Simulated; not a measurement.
## C (Fd-3m, 2 atoms in the cell): energy less the reference against strain, fitted and tested on a withheld row

System: C (Fd-3m, 2 atoms in the cell), 2 C in the cell. From the study “C (Fd-3m, 2 atoms in the cell): modes against biaxial strain in the (001) plane”.

Method: DFT LDA, scalar-relativistic, plane waves, PAW; PAW set soft_1. Settings shared by all rows: cutoff 420 eV. The PAW files were made for PBE; the program adapts parts of them to the functional of the run, but their partial waves stay those of PBE, an approximation that was not tested in this session. Only the zone centre was solved, so an instability at another wavevector cannot show here.

Stress is positive in compression; energies are extrapolated to zero smearing, and E0 is that at rest; the axis is the normal of the plane; the edges not held and the atoms are relaxed in each cell.

The table, with one value held back:

| strain (%) | energy less the reference (meV/atom) |
| --- | --- |
| -4 | 72.18 |
| -3 | 39.80 |
| -2 | 17.34 |
| -1 | 4.26 |
| 0 | 0.00 |
| 1 | 4.08 |
| 2 | ? |
| 3 | 35.41 |
| 4 | 61.71 |

**Question.** Choose a law, fit it, and give the withheld energy less the reference (strain = 2 %).

**Law.** Counted from rest, the energy starts with the square of the strain, and a cubic term holds the first anharmonic part. In symbols, E = c2 x² + c3 x³, x in %, with energy less the reference in meV/atom.

**Fit.** Least squares on 7 rows gives c2 = 4.1824 and c3 = -0.081687.

| strain (%) | computed | fit | computed − fit |
| --- | --- | --- | --- |
| -4 | 72.18 | 72.146 | 0.034 |
| -3 | 39.80 | 39.847 | -0.047 |
| -2 | 17.34 | 17.383 | -0.043 |
| -1 | 4.26 | 4.264 | -0.004 |
| 1 | 4.08 | 4.101 | -0.021 |
| 3 | 35.41 | 35.436 | -0.026 |
| 4 | 61.71 | 61.690 | 0.020 |

The cubic term is negative, so stretching costs less than compression of the same size.

**Prediction.** At strain = 2 % the law predicts 16.076 meV/atom. The computed value is 16.06 meV/atom, 0.016 below the prediction. The row lies between fitted rows, so this is an interpolation. The miss is smaller than the rms residual of the fit, 0.031.

Measured cost of this study's runs, whether or not they are used above (LDA, C, 2 atoms, cutoff 420 eV), all on 4 threads of Arm Neoverse N1, shared host:

| run | k-mesh | runs | wall time |
| --- | --- | --- | --- |
| cell relaxation | 10×10×10 | 1 | 1.1 s |
| cell relaxation | 12×12×12 | 10 | 0.82 to 3.9 s each |
| DFPT phonons | 12×12×12 | 9 | 9.8 to 30 s each |

[Hosts, paths, dates, database ids (printed as entryN), source tags and the programs' standing remarks are cut or masked in the printed files.]
